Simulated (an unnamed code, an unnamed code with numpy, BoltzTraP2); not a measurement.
# BaAlSiH: deformation potentials from strained cells, part 2 of 2

Aim: how do the band edges of BaAlSiH move and split under small strains? The cell was relaxed beforehand at this level; its volume lies 7.6 % under that of the starting entry.

unnamed code; DFT LDA, scalar-relativistic, plane waves, PAW.

So far. Step 5 (Strained cell: uniform, -0.5 %): The pressure is 0.94 GPa.

## 8. Strained cell: along z, +0.5 % (continued)

From the run's Fermi level; bands 1 to 9 are filled. Levels at the listed points:

```csv
k1,k2,k3,band 7 (eV),band 8 (eV),band 9 (eV),band 10 (eV),band 11 (eV),band 12 (eV)
-0.4535,0.4535,-0.1761,-3.264,-1.725,-0.9597,0.2559,2.217,3.003
0,-0.4535,-0.1761,-3.264,-1.725,-0.9597,0.2559,2.217,3.003
-0.4535,0,0.1761,-3.264,-1.725,-0.9597,0.2559,2.217,3.003
0,0,0,-1.08,-0.9852,-0.9852,0.9227,2.693,2.693
0,0,0.5,-0.6066,-0.6066,-0.3527,1.329,1.329,1.556
```

## 9. Strained cell: along z, -0.5 %

The same strain reversed: the difference of the two runs gives the linear term.

The cell differs from the one that the last finished run ended in (c 5.041 → 4.991 Å).

Contents of input.yaml:

```yaml
crystal:
  lattice:
    - [4.2673325918, 0.0, 0.0]
    - [-2.1336662959, 3.6956184309, 0.0]
    - [0.0, 0.0, 4.9907561692]
  atoms:
    - { symbol: Ba, position: [0.0, 0.0, 0.0052695987] }
    - { symbol: Al, position: [0.6666666667, 0.3333333333, 0.469830063] }
    - { symbol: Si, position: [0.3333333333, 0.6666666667, 0.5444254586] }
    - { symbol: H, position: [0.6666666667, 0.3333333333, 0.1233758799] }
kpoints:
  mp_grid: { grid: [6, 6, 4] }
hamiltonian:
  xc: lda
scf:
  occupations: { method: gaussian, width: 0.01 }
  n_extra_bands: 7
output:
  forces: true
  stress: true
  eigenvalues: true
  eigenstates:
    kpoints:
      - [-0.453529729, 0.453529729, -0.176087352]
      - [0.0, -0.453529729, -0.176087352]
      - [-0.453529729, 0.0, 0.176087352]
      - [0.0, 0.0, 0.0]
      - [0.0, 0.0, 0.5]
  write_potential: true
  volumetric_format: npy
relax:
  adjacent_minimum: "off"
  f_tol: 0.002
  max_steps: 30
```

On the command line:

```sh
> dft run input.yaml --threads 2 --pin off --max-ram 5120MiB --backend cpu --events-out ev --progress --plain --runs-dir out
```

Numbers of over 12 decimals in the logs are rounded to 6 here.

Log:

```text
[...]
Crystal: 4 atoms, lattice volume = 78.706 Å³
Basis set: ecut = 420 eV, 1511 PW (Γ)
Bands: 16, of which v1, the nominal top of the filled ones, is band 9 counted from 1 (8 counted from 0)
Symmetry: 6 space group operations
[...]
k-points: 24 of 144 (time reversal used)
[...]
k-point 23: bands = [... 5 lower, 1.5383, 4.4549, 5.2228, 7.0145, 10.6117, 11.6096, 11.9595, 12.3907, ... 3 higher]
--- Relaxed structure (7 steps of the walk, 5 accepted, 0 SCFs on fresh bases) ---
  F+E_penalty+E_count = -6918.76451724 eV   max|allowed force component| = 3.446e-4 eV/Å
  atoms:
[...]
- { symbol: Al, position: [0.666667, 0.333333, 0.470618] }
    - { symbol: Si, position: [0.333333, 0.666667, 0.543932] }
    - { symbol: H, position: [0.666667, 0.333333, 0.122776] }
[key lines of the parts left out:]
SCF converged after 2 iterations
Free energy (F): -6918.764517 eV
Fermi energy:    7.812848 eV
P = ⅓ Tr σ = 0.2107 GPa (2.107 kbar)
```

Elapsed: 10 s, on 2 threads of Arm Neoverse V2, shared host; peak memory 0.36 GiB.

From the run's Fermi level; bands 1 to 9 are filled. Levels at the listed points:

```csv
k1,k2,k3,band 7 (eV),band 8 (eV),band 9 (eV),band 10 (eV),band 11 (eV),band 12 (eV)
-0.4535,0.4535,-0.1761,-3.26,-1.763,-0.9735,0.2389,2.242,3.009
0,-0.4535,-0.1761,-3.26,-1.763,-0.9735,0.2389,2.242,3.009
-0.4535,0,0.1761,-3.26,-1.763,-0.9735,0.2389,2.242,3.009
0,0,0,-1.055,-1.044,-1.044,0.8773,2.669,2.669
0,0,0.5,-0.6513,-0.6513,-0.3459,1.27,1.27,1.546
```

## 10. Deformation potentials

Levels of different cells share no zero. Differences between bands need none; single edges are taken against the potential at the nuclei and a deep semicore band.

This step: DFT LDA, scalar-relativistic, plane waves, PAW (unnamed code with numpy post-processing).

This step gave:

| Property | Result |
| --- | --- |
| modulus for uniform scaling (Voigt) | 60.7 GPa |
| conduction volume potential | 2.565 eV, from the deepest semicore band |
| valence volume potential | 2.63 eV, from the deepest semicore band |
| longitudinal constants | 143.2, 143.2, 66.9 GPa, along x, y and z of the run's Cartesian frame, ions relaxed |
| effective acoustic potentials | 3.97, 2.58 eV, electrons and holes, as the scattering model takes them: the volume part, with a shear part where a uniaxial potential or b and d were obtained; below cubic symmetry the r.m.s. over the strain directions that were run, each counted once |
| bulk modulus | 52.9 GPa |
| volume deformation potential of the gap | -0.065 eV, dE_gap/dlnV |
| pressure coefficient of the gap | -18.4 meV/GPa |

Central differences at +-0.005; hydro per unit volume strain; mean over a degenerate set; potential at the nuclei: smooth potential under a Gaussian of 0.2 Å, mean over atoms; neither reference gives absolute potentials. Deformation, by row:

```csv
strain,band,point,kx (Å⁻¹),ky (Å⁻¹),kz (Å⁻¹),"dE/d(strain), from the electrostatic potential at the nuclei (eV)",the same from the deepest semicore band (eV),lowest branch less the mean (eV),highest branch less the mean (eV)
hydro,conduction,"(0,0.45,0.18)",-0.668,0.386,-0.221,1.305,2.565,-,-
hydro,conduction,Γ,0,0,0,-1.008,0.252,-,-
hydro,valence,A,0,0,-0.626,1.37,2.63,-,-
xx,conduction,"(0,0.45,0.18)",-0.668,0.386,-0.221,2.987,3.239,-,-
xx,conduction,"(0,0.45,0.18)",0,-0.771,-0.221,-2.385,-2.132,-,-
xx,conduction,Γ,0,0,0,-3.675,-3.423,-,-
xx,valence,A,0,0,-0.626,2.474,2.727,-,-
zz,conduction,"(0,0.45,0.18)",-0.668,0.386,-0.221,1.529,4.802,-,-
zz,conduction,Γ,0,0,0,4.373,7.646,-,-
zz,valence,A,0,0,-0.626,-0.845,2.429,-,-
```

One per cent more volume, by uniform scaling, moves the gap of 0.60 eV by -1 meV.

## 11. What came out

- modulus for uniform scaling (Voigt): 60.7 GPa
- conduction volume potential: 2.565 eV, from the deepest semicore band
- valence volume potential: 2.63 eV, from the deepest semicore band
- longitudinal constants: 143.2, 143.2, 66.9 GPa, along x, y and z of the run's Cartesian frame, ions relaxed
- effective acoustic potentials: 3.97, 2.58 eV, electrons and holes, as the scattering model takes them: the volume part, with a shear part where a uniaxial potential or b and d were obtained; below cubic symmetry the r.m.s. over the strain directions that were run, each counted once
- bulk modulus: 52.9 GPa
- volume deformation potential of the gap: -0.065 eV, dE_gap/dlnV
- pressure coefficient of the gap: -18.4 meV/GPa

What this shows: The gap changes by -0.07 eV per unit of uniform volume strain, and by -18 meV per GPa of hydrostatic pressure. The gap hardly moves with uniform scaling of the cell. Pressure strains the axes unevenly, so the pressure coefficient follows from the strain along each axis and is not the volume potential over the bulk modulus. Differences between bands need no reference. Shifts of a single edge depend on the reference, and neither one used here is absolute. Spin–orbit coupling is left out, which can shift and split bands of the heavier elements. Below cubic symmetry pressure strains the axes unequally, so the pressure coefficient is built from the potentials along the axes and differs from −a/B.

[Launcher and loader lines and one remark on files are left out of these logs.]

[Logs are printed without paths, hosts, clocks, repeated set-up lines and the standing remarks that a program may print on its own settings, such as how far it seeks lower states.]

[Hosts, paths, dates, database ids (printed as entryN), source tags and the programs' standing remarks are cut or masked in the printed files.]
